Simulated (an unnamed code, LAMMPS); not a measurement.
# A ladder of settings on glassy 71SiO2-17Al2O3-4Li2O-4ZnO-4Gd2O3 (mol %) (81 atoms)

Aim: see how far forces, energy, pressure and gap of glassy 71SiO2-17Al2O3-4Li2O-4ZnO-4Gd2O3 (mol %) (81 atoms) move when the settings change, and what each change costs. A setting counts as converged where the r.m.s. difference of forces stays under 1 % of the r.m.s. force.

Main program and level: unnamed code; Kohn-Sham DFT, PBE, PAW (set soft_2), plane waves.

### 1. Set-up

The cell holds 81 atoms: 17 Si, 8 Al, 2 Li, 1 Zn, 2 Gd and 51 O. Cell: a = 10.138 Å, b = 10.138 Å, c = 10.138 Å, α = 90.0°, β = 90.0°, γ = 90.0°. 81 atoms (17 Si, 8 Al, 2 Li, 1 Zn, 2 Gd, 51 O) placed at random at 2.84 g/cm³, melted at 4000 K for 10 ps at fixed volume with the Morse and Coulomb pair potential with partial charges (Pedone, Malavasi, Menziani, Cormack and Segre, J. Phys. Chem. B 110, 11780 (2006)). Quenched from 4000 K to 300 K at 50 K/ps and fixed volume, held 10 ps at zero pressure.

Limits known from the start: The quench rate of 50 K/ps is many orders above laboratory rates, so the cell is likely richer in defects and strain than a real sample. The network of bonds at the start is that of the classical potential that made the cell, and needn't be the one that DFT or experiment would give. Without a Hubbard term or exact exchange, open shells on Gd are likely too delocalised. Only the Γ point is sampled in the main run, in a cell whose shortest periodic width is 10 Å. No spin–orbit coupling is included, so levels derived from the heavy atoms are approximate.

### 2. Making the structure

A classical potential makes the cell, at a small fraction of what the same run would cost in DFT.

This step: classical MD, Morse and Coulomb pair potential with partial charges (Pedone, Malavasi, Menziani, Cormack and Segre, J. Phys. Chem. B 110, 11780 (2006)) (LAMMPS 22 Jul 2025 - Update 4).

Contents of in.lmp:

```
# melt-quench of Si17Al8Li2Zn1Gd2O51
units metal
atom_style charge
boundary p p p
region box block 0 10.3623 0 10.3623 0 10.3623
create_box 6 box
mass 1 28.0850   # Si
mass 2 26.9815   # Al
mass 3 6.9400   # Li
mass 4 65.3800   # Zn
mass 5 157.2500   # Gd
mass 6 15.9990   # O
create_atoms 1 random 17 770218 NULL overlap 1.5 maxtry 2000
create_atoms 2 random 8 770225 NULL overlap 1.5 maxtry 2000
create_atoms 3 random 2 770232 NULL overlap 1.5 maxtry 2000
create_atoms 4 random 1 770239 NULL overlap 1.5 maxtry 2000
create_atoms 5 random 2 770246 NULL overlap 1.5 maxtry 2000
create_atoms 6 random 51 770253 NULL overlap 1.5 maxtry 2000
pair_style hybrid/overlay pedone 5.5 coul/long 8.0
pair_coeff * * coul/long
pair_coeff 1 6 pedone 0.340554 2.006700 2.100000 1   # Si-O
pair_coeff 2 6 pedone 0.361581 1.900442 2.164818 0.9   # Al-O
pair_coeff 3 6 pedone 0.001114 3.429506 2.681360 1   # Li-O
pair_coeff 4 6 pedone 0.001221 3.150679 2.851850 1   # Zn-O
pair_coeff 5 6 pedone 0.000132 2.013000 4.351589 3   # Gd-O
pair_coeff 6 6 pedone 0.042395 1.379316 3.618701 22   # O-O
set type 1 charge 2.4
set type 2 charge 1.8
set type 3 charge 0.6
set type 4 charge 1.2
set type 5 charge 1.8
set type 6 charge -1.2
kspace_style pppm 1.0e-4
neigh_modify delay 0 every 1 check yes
# [... 19 lines left out ...]
fix md all nvt temp 4000 300 0.2
run 37000 post no
unfix md
thermo 1666
fix md all npt temp 300 300 0.2 iso 0 0 2
run 5000 post no
unfix md
write_dump all custom glass.dump id type xs ys zs modify sort id
```

The run is started by

```console
$ lmp -in in.lmp -log none -nocite
```

Numbers of over 12 decimals in the logs are rounded to 6 here.

What it wrote:

```text
LAMMPS (22 Jul 2025 - Update 4)
Created orthogonal box = (0 0 0) to (10.3623 10.3623 10.3623)
Created 17 atoms
Created 8 atoms
Created 2 atoms
Created 1 atoms
Created 2 atoms
Created 51 atoms
PPPM initialization ...
  G vector (1/distance) = 0.38703454
  grid = 12 12 12
  estimated relative force accuracy = 4.7050038e-05
   Step          Time           Temp          PotEng         Press         Density
         0   0              0             -1.9978346      589028.63      2.8400156
        76   0.152          0             -15.308999     -28876.929      2.8400156
76 steps with 81 atoms
Minimization stats:
  Stopping criterion = energy tolerance
  Energy initial, next-to-last, final =
     -1.99783456617165  -15.3075125458171  -15.3089985493384
  Force two-norm initial, final = 296.92869 1.9362576
  Iterations, force evaluations = 76 95
   Step          Time           Temp          PotEng         Press         Density
[... 7 lines left out ...]
      2499   4.998          4326.2483     -14.699767      25827.136      2.8400156
      3332   6.664          4044.5277     -14.751316      29348.04       2.8400156
      4165   8.33           3426.4043     -14.693295      893.74912      2.8400156
      4998   9.996          4039.9319     -14.747532      23882.216      2.8400156
      5831   11.662         3892.5041     -14.74285       54363.533      2.8400156
[... 1 line left out ...]
5000 steps with 81 atoms
   Step          Time           Temp          PotEng         Press         Density
[... 12 lines left out ...]
37000 steps with 81 atoms
   Step          Time           Temp          PotEng         Press         Density
[... 1 line left out ...]
     43316   86.632         285.34418     -15.462681     -3516.8802      3.0352335
     44982   89.964         271.53041     -15.460561      11173.635      3.0534244
     46648   93.296         284.86227     -15.471473      4785.5126      3.0855312
     48000   96             339.22576     -15.47234      -1965.7675      3.0331561
5000 steps with 81 atoms
```

### 3. Plane-wave single point

The first run fixes the reference, at a cutoff of 420 eV.

Contents of input.yaml:

```yaml
crystal:
  lattice:
    - [10.13751, 0.0, 0.0]
    - [0.0, 10.13751, 0.0]
    - [0.0, 0.0, 10.13751]
  atoms:
    - { symbol: Si, position: [0.65681, 0.98492, 0.30494] }
    - { symbol: Si, position: [0.76844, 0.95422, 0.02236] }
    - { symbol: Si, position: [0.15027, 0.25542, 0.54896] }
    - { symbol: Si, position: [0.76454, 0.15833, 0.5319] }
    - { symbol: Si, position: [0.99905, 0.62851, 0.88054] }
    - { symbol: Si, position: [0.03525, 0.27189, 0.25755] }
    - { symbol: Si, position: [0.76806, 0.735, 0.68661] }
    - { symbol: Si, position: [0.19356, 0.24828, 0.99001] }
    - { symbol: Si, position: [0.06528, 0.71266, 0.16848] }
    - { symbol: Si, position: [0.40463, 0.4009, 0.49981] }
    - { symbol: Si, position: [0.23742, 0.79117, 0.76764] }
    - { symbol: Si, position: [0.6957, 0.18689, 0.82237] }
    - { symbol: Si, position: [0.94472, 0.68472, 0.43459] }
    - { symbol: Si, position: [0.51193, 0.43687, 0.22443] }
    - { symbol: Si, position: [0.01908, 0.98155, 0.57805] }
    - { symbol: Si, position: [0.35406, 0.98644, 0.94622] }
    - { symbol: Si, position: [0.79861, 0.41701, 0.37104] }
    - { symbol: Al, position: [0.29322, 0.95578, 0.49595] }
    - { symbol: Al, position: [0.05126, 0.99556, 0.88426] }
    - { symbol: Al, position: [0.08897, 0.97754, 0.29435] }
    - { symbol: Al, position: [0.46833, 0.36178, 0.94267] }
    - { symbol: Al, position: [0.56014, 0.98851, 0.70215] }
    - { symbol: Al, position: [0.36542, 0.9243, 0.23301] }
    - { symbol: Al, position: [0.25053, 0.64468, 0.37856] }
    - { symbol: Al, position: [0.98196, 0.31999, 0.81025] }
    - { symbol: Li, position: [0.38904, 0.18467, 0.23654] }
    - { symbol: Li, position: [0.75566, 0.74722, 0.19621] }
    - { symbol: Zn, position: [0.61758, 0.46329, 0.73715] }
    - { symbol: Gd, position: [0.49836, 0.70098, 0.99624], spin: 7.0 }
    - { symbol: Gd, position: [0.51413, 0.72689, 0.49825], spin: 7.0 }
    - { symbol: O, position: [0.86572, 0.68283, 0.8023] }
    - { symbol: O, position: [0.11983, 0.70265, 0.8098] }
    - { symbol: O, position: [0.6459, 0.82987, 0.352] }
    - { symbol: O, position: [0.75546, 0.985, 0.1817] }
    - { symbol: O, position: [0.26434, 0.0341, 0.32291] }
    - { symbol: O, position: [0.56327, 0.26974, 0.84222] }
    - { symbol: O, position: [0.90317, 0.09355, 0.55821] }
    - { symbol: O, position: [0.92418, 0.95736, 0.98271] }
    - { symbol: O, position: [0.29309, 0.31316, 0.55752] }
    - { symbol: O, position: [0.21859, 0.9267, 0.8757] }
    - { symbol: O, position: [0.23329, 0.84741, 0.62297] }
    - { symbol: O, position: [0.78569, 0.30306, 0.48082] }
    - { symbol: O, position: [0.45865, 0.0115, 0.83306] }
    - { symbol: O, position: [0.99711, 0.95175, 0.72654] }
    - { symbol: O, position: [0.05746, 0.31484, 0.65832] }
    - { symbol: O, position: [0.10856, 0.29366, 0.40046] }
    - { symbol: O, position: [0.29032, 0.1193, 0.01049] }
    - { symbol: O, position: [0.00665, 0.46756, 0.874] }
    - { symbol: O, position: [0.54978, 0.50782, 0.91829] }
    - { symbol: O, position: [0.5106, 0.02064, 0.25066] }
    - { symbol: O, position: [0.3267, 0.80143, 0.36745] }
    - { symbol: O, position: [0.67654, 0.86104, 0.70879] }
    - { symbol: O, position: [0.82002, 0.26916, 0.79825] }
    - { symbol: O, position: [0.67642, 0.12282, 0.66801] }
    - { symbol: O, position: [0.46307, 0.9562, 0.56063] }
    - { symbol: O, position: [0.86534, 0.7705, 0.54977] }
    - { symbol: O, position: [0.12918, 0.86634, 0.17752] }
    - { symbol: O, position: [0.05769, 0.92129, 0.44341] }
    - { symbol: O, position: [0.29038, 0.34557, 0.92895] }
    - { symbol: O, position: [0.43019, 0.36307, 0.34509] }
    - { symbol: O, position: [0.09333, 0.64479, 0.46829] }
    - { symbol: O, position: [0.90591, 0.35776, 0.25988] }
    - { symbol: O, position: [0.66885, 0.62452, 0.64068] }
    - { symbol: O, position: [0.70952, 0.06747, 0.92415] }
    - { symbol: O, position: [0.07424, 0.18513, 0.89882] }
    - { symbol: O, position: [0.52262, 0.39937, 0.59145] }
    - { symbol: O, position: [0.46354, 0.58194, 0.1981] }
    - { symbol: O, position: [0.38827, 0.88562, 0.05911] }
    - { symbol: O, position: [0.69823, 0.07904, 0.41317] }
    - { symbol: O, position: [0.01316, 0.67899, 0.03051] }
    - { symbol: O, position: [0.36677, 0.5575, 0.47541] }
    - { symbol: O, position: [0.69593, 0.81876, 0.01795] }
    - { symbol: O, position: [0.6634, 0.44456, 0.29368] }
    - { symbol: O, position: [0.1253, 0.28584, 0.12464] }
    - { symbol: O, position: [0.00804, 0.11644, 0.26378] }
    - { symbol: O, position: [0.37365, 0.73542, 0.81003] }
    - { symbol: O, position: [0.94253, 0.73532, 0.27326] }
    - { symbol: O, position: [0.50084, 0.33398, 0.10962] }
    - { symbol: O, position: [0.16372, 0.09101, 0.57854] }
    - { symbol: O, position: [0.86451, 0.54778, 0.41904] }
    - { symbol: O, position: [0.16846, 0.61714, 0.22779] }
magnetization:
  spin_polarized: true
kpoints:
  mp_grid: { grid: [1, 1, 1] }
hamiltonian:
  xc: pbe
scf:
  occupations: { method: gaussian, width: 0.025 }
output:
  forces: true
  stress: true
  populations: true
  dos:
    method: { smearing: { sigma: 0.15 } }
    de: 0.1
    projected: { site_lists: { Al: [Al], Gd: [Gd], Li: [Li], O: [O], Si: [Si] } }
  eigenvalues: true
  write_density: true
  write_potential: true
  volumetric_format: npy
  elf: true
```

The run is started by

```console
$ dft run input.yaml --threads 4 --pin off --max-ram 8192MiB --backend cpu --events-out ev --progress --plain --runs-dir out
```

What it wrote:

```text
Gd: projections on atomic orbitals take those of the free atom [Kr 4d10] 4f7 5s2 5p6 5d1 6s2, of charge +0.00 (hamiltonian.pseudopotentials.projection_atoms); the dataset's partial waves leave at most 2.5e-4 of an orbital's norm unspanned inside its sphere
Engine: dft, aarch64-unknown-linux-gnu
Pseudopotentials: kind: paw
Pseudopotential: Si, paw, valence charge 4, recommended cutoff 420 eV (normal), Si.paw
Pseudopotential: Al, paw, valence charge 3, recommended cutoff 420 eV (normal), Al.paw
Pseudopotential: Li, paw, valence charge 3, recommended cutoff 420 eV (normal), Li.paw
Pseudopotential: Zn, paw, valence charge 12, recommended cutoff 420 eV (normal), Zn.paw
Pseudopotential: Gd, paw, valence charge 18, recommended cutoff 420 eV (normal), Gd.paw
Pseudopotential: O, paw, valence charge 6, recommended cutoff 420 eV (normal), O.paw
[... 5 lines on functional and potentials left out ...]
Crystal: 81 atoms, lattice volume = 1041.823 Å³
Basis set: ecut = 420 eV, 20341 PW (Γ), exchange–correlation on 144×144×144 points (8 copies of the dense FFT grid, shifted against one another)
Bands: 314, of which v1, the nominal top of the filled ones, is band 226 counted from 1 (225 counted from 0)
Symmetry: 1 space group operations
Space group: P1 (ITA 1), of the structure as read, at distance tolerance 1.0e-4 Å
Magnetic group: BNS 1.1 (UNI 1), of the structure as read, at distance tolerance 1.0e-4 Å
k-points: 1
[... 13 lines on functional and potentials left out ...]
Initial density: superposition of atomic densities (chi_scale 0.1, normalization cell, long waves 27 % of neutral atoms (reshape's long-wave potential 1.27 eV rms, cloud 2.62 Å wide))
Starting moments: Σ|m| = 14 μB on 2 of 81 sites
Initial wavefunctions: pseudopotential atomic-orbital guess
Functional: x = pbe(κ = 0.804, μ = 0.219515), c = pbe(β = 0.066725)
SCF iter   1: F=—  HF=-66698.503380 eV  |F-HF|=—  |Δ(HF+E_count)|=         —  Δρ=2.29e-1 (↑9.40e-2 ↓2.29e-1)  dr2=1.88e3  dr2_m=5.55e1  M=0.196 μB ∫|m|=1.985 μB  β_m=0.02  ethr=3.10e-3  ⟨swp⟩=6.5  Hψ=2533  notcnv=0  defer=128
Mixer restart at iter 1: flushing history
preconditioner: auto → Kerker (q_TF=auto, 2.374 Å⁻¹)  [metal: Δε(μ)=0.004 eV  Ē_g=15.892 eV  σ=0.025 eV  W_gap=0.10  n_scr=250 (ndim 8)  ℏωp=24.0 eV  f_vac=0.056  D(μ)=87.24/eV (n_scr^D=1020)]
spin=Collinear: Kerker preconditioning applied to the charge; magnetization (m = ρ↑ − ρ↓) channel mixes plain (no charge-response kernel on spin).
SCF iter   2: F=—  HF=-66664.696227 eV  |F-HF|=—  |Δ(HF+E_count)|=    3.38e1  Δρ=2.21e-1 (↑8.92e-2 ↓2.21e-1)  dr2=1.75e3  dr2_m=5.24e1  M=0.084 μB ∫|m|=1.623 μB  β_m=0.02  ethr=3.10e-3  ⟨swp⟩=2.0  Hψ=1079  notcnv=0  defer=159
Mixer restart at iter 2: flushing history
preconditioner: auto → Resta (q_TF=auto, 2.374 Å⁻¹)  ε∞=3.3  [insulator: Δε(μ)=0.025 eV  Ē_g=15.852 eV  σ=0.025 eV  W_gap=0.51  n_scr=250 (ndim 8)  ℏωp=24.1 eV  f_vac=0.056  D(μ)=71.82/eV (n_scr^D=750)  ε∞_Penn≈3.3]
spin=Collinear: Resta preconditioning applied to the charge; magnetization (m = ρ↑ − ρ↓) channel mixes plain (no charge-response kernel on spin).
SCF iter   3: F=—  HF=-66617.964359 eV  |F-HF|=—  |Δ(HF+E_count)|=    4.67e1  Δρ=2.11e-1 (↑8.32e-2 ↓2.11e-1)  dr2=1.57e3  dr2_m=4.96e1  M=0.022 μB ∫|m|=1.250 μB  β_m=0.03  ethr=3.10e-3  ⟨swp⟩=2.5  Hψ=1005  notcnv=0  defer=159
Mixer restart at iter 3: flushing history
SCF iter   4: F=—  HF=-66576.149270 eV  |F-HF|=—  |Δ(HF+E_count)|=    4.18e1  Δρ=2.01e-1 (↑7.70e-2 ↓2.01e-1)  dr2=1.42e3  dr2_m=4.64e1  M=0.058 μB ∫|m|=1.058 μB  β_m=0.03  ethr=3.10e-3  ⟨swp⟩=2.0  Hψ=1113  notcnv=0  defer=162
Mixer restart at iter 4: flushing history
[...]
SCF iter  54: F=-66528.585292 eV  HF=-66528.585292 eV  |F-HF|=1.92e-8  |Δ(HF+E_count)|=   3.28e-8  Δρ=9.28e-7 (↑9.28e-7 ↓8.48e-7)  dr2=3.07e-8  dr2_m=5.78e-10  M=14.000 μB ∫|m|=14.051 μB  β_m=0.63  ethr=2.21e-11  ⟨swp⟩=25.0  Hψ=6661  notcnv=0
iter 55 met the thresholds in force, and the SCF goes on: an eigenvalue changes by 0.12 meV, over its tolerance of 0.05 meV (output.eigenvalues, Limitations)
SCF iter  55: F=-66528.585292 eV  HF=-66528.585292 eV  |F-HF|=1.14e-9  |Δ(HF+E_count)|=  6.98e-10  Δρ=2.15e-7 (↑2.15e-7 ↓2.10e-7)  dr2=2.53e-9  dr2_m=2.24e-11  M=14.000 μB ∫|m|=14.051 μB  β_m=1.00  ethr=6.79e-12  ⟨swp⟩=6.0  Hψ=3403  notcnv=0
Mixer restart at iter 55: flushing history
SCF iter  56: F=-66528.585292 eV  HF=-66528.585292 eV  |F-HF|=5.08e-9  |Δ(HF+E_count)|=   3.43e-9  Δρ=3.05e-7 (↑2.65e-7 ↓3.05e-7)  dr2=4.23e-9  dr2_m=1.10e-11  M=14.000 μB ∫|m|=14.051 μB  ethr=1.00e-12  ⟨swp⟩=6.0  Hψ=3191  notcnv=0
SCF 1 converged in 56 iterations: F = -66528.585292 eV  dr2 = 4.23e-9
[...]
SCF converged after 56 iterations
an eigenvalue changed by more than its tolerance at an iteration that met the thresholds in force, so the SCF went on 2 times, its first undamped step at iteration 55: the last check found none over its tolerance
Magnetization: 14.0000 μB (233.0000 up, 219.0000 down)
Absolute magnetization: 14.0533 μB (∫|ρ↑−ρ↓|, with the PAW one-centre terms)
Spin contamination: 0.0144 ħ² per cell (⟨S²⟩ above its minimum at these occupations)
Per-site moments (μB) at R_I (Å): [(-1.6028751594514022e-5, 0.624295), (-0.000118589, 0.642770), (-1.5680550987141175e-7, 0.645189), (3.476482880967755e-7, 0.647874), (-7.816991174615355e-7, 0.662360), [...]
Free energy (F): -66528.585292 eV
Harris-Foulkes:  -66528.585292 eV  (|F-HF|=5.08e-9)
Internal energy: -66528.585292 eV  (E = F + TS)
E sigma→0 (E₀):  -66528.585292 eV
Fermi energy:    5.038061 eV
--- Per-component energies (eV) ---
  E_band       = -1812.520072
  E_kinetic    = 11074.898358
  E_local      = -34566.470006  (includes V_loc(G=0)·N_el)
  E_nonlocal   = 4082.579022
  E_hartree    = 13335.267378
  E_xc         = -5695.109419
  E_vxc        = -6480.652047  (∫ρ·V_xc dr)
  E_paw        = -35346.443341  (= ΣΔE_a)
  E_vpaw       = -2593.540182  (= ΣTr[D̂ρ^β])
  E_aug_tail   = 0.130359  (compensation charges beyond the density's cutoff)
  E_ewald      = -19413.437643
  E_smearing   = -0.000000  (= −TS)
  E_closure    = -0.000000  (closes the sum)
  Σ components = -66528.585292   (vs F -66528.585292, Δ=0.00e0)
--- Forces (eV/Å), atoms counted from 1 ---
  atom   1  Si    -2.09660590    -3.46359221    -2.52162557
  atom   2  Si     2.10020100     1.40713630     0.51839968
  atom   3  Si    -1.74352737    -0.99918941    -0.01122838
  atom   4  Si     0.71181775    -1.27766406    -0.57523077
  atom   5  Si    -0.58439742    -1.10474877    -1.23837186
  atom   6  Si     0.81653894    -2.08077474     1.17699608
  atom   7  Si     2.75307945     1.03781738    -1.01923654
  atom   8  Si    -0.60574444    -2.08688573     0.45325398
  atom   9  Si     0.78102070     3.22913311     2.53916282
  atom  10  Si    -0.17874656     1.11601704    -1.90738861
  atom  11  Si     0.37669151     1.29447210    -0.39164288
  atom  12  Si    -1.15114588    -0.54317811     0.76660876
  atom  13  Si     1.07963513    -0.33317531    -0.02449117
  atom  14  Si     1.45678760    -0.18584923     2.40189208
[...]
atom  80  O     -0.78925352     0.49416001     1.09297899
  atom  81  O      2.17249109    -1.87340138     0.03792533
  max |Σ_I F_I| component: 1.47e-5 eV/Å
--- Stress (GPa, compression-positive) ---
        6.376395       1.207238       1.428303
        1.207233       8.519484       1.846585
        1.428289       1.846594       5.794105
  P = ⅓ Tr σ = 6.8967 GPa (68.967 kbar)
--- Band table (eV) ---
  k-point 0 ↑: bands = ["-40.0161", "-39.9820", "-39.6983", "-39.1731", [... 298 levels ...], "14.1780", "14.2411", "14.2648", "14.3021", "14.3794", "14.4615", "14.5330", "14.5798", "14.6246", "14.6748", "14.7285", "14.7637"]
  k-point 0 ↓: bands = ["-40.0161", "-39.9818", "-36.6472", "-36.1281", [... 298 levels ...], "14.2231", "14.2828", "14.3063", "14.3266", "14.4451", "14.5145", "14.5635", "14.6129", "14.6608", "14.7428", "14.7789", "14.8052"]
--- Löwdin populations: 81 sites ---
  site symbol       q [e]    m [muB]
     0     Si      2.2500    -0.0001
     1     Si      2.2599    -0.0001
     2     Si      2.2314    -0.0000
[...]
80      O      6.8353     0.0003
  spilling = 0.010768 (of n_electrons = 452.000000)
```

Wall time 2 min (4 threads of Arm Neoverse V1, shared host); peak memory 2.1 GiB; 7.8 min of CPU time.

The program notes that the stability of the SCF solution was not settled.

Read from the output:

```yaml
free_energy: -66528.5853 eV
free_energy_per_atom: -821.3406 eV/atom
scf_cycles: 56
pressure: 6.897 GPa
r_m_s_force_component: 1.239 eV/Å
longest_force: 4.77 eV/Å
fermi_energy: 5.038 eV
spacing_of_highest_filled_and_lowest_empty_level: 2.021 eV
total_moment: 14 μB
absolute_moment: 14.05 μB
spilling_of_the_projection: 0.01077
```

The r.m.s. force component of 1.2 eV/Å and the pressure of 6.9 GPa set the scale for the differences below.

(Part 1 of 3 ends here.)

[Logs are printed without paths, hosts, clocks, repeated set-up lines and the standing remarks that a program may print on its own settings, such as how far it seeks lower states.]

[Hosts, paths, dates, database ids (printed as entryN), source tags and the programs' standing remarks are cut or masked in the printed files.]
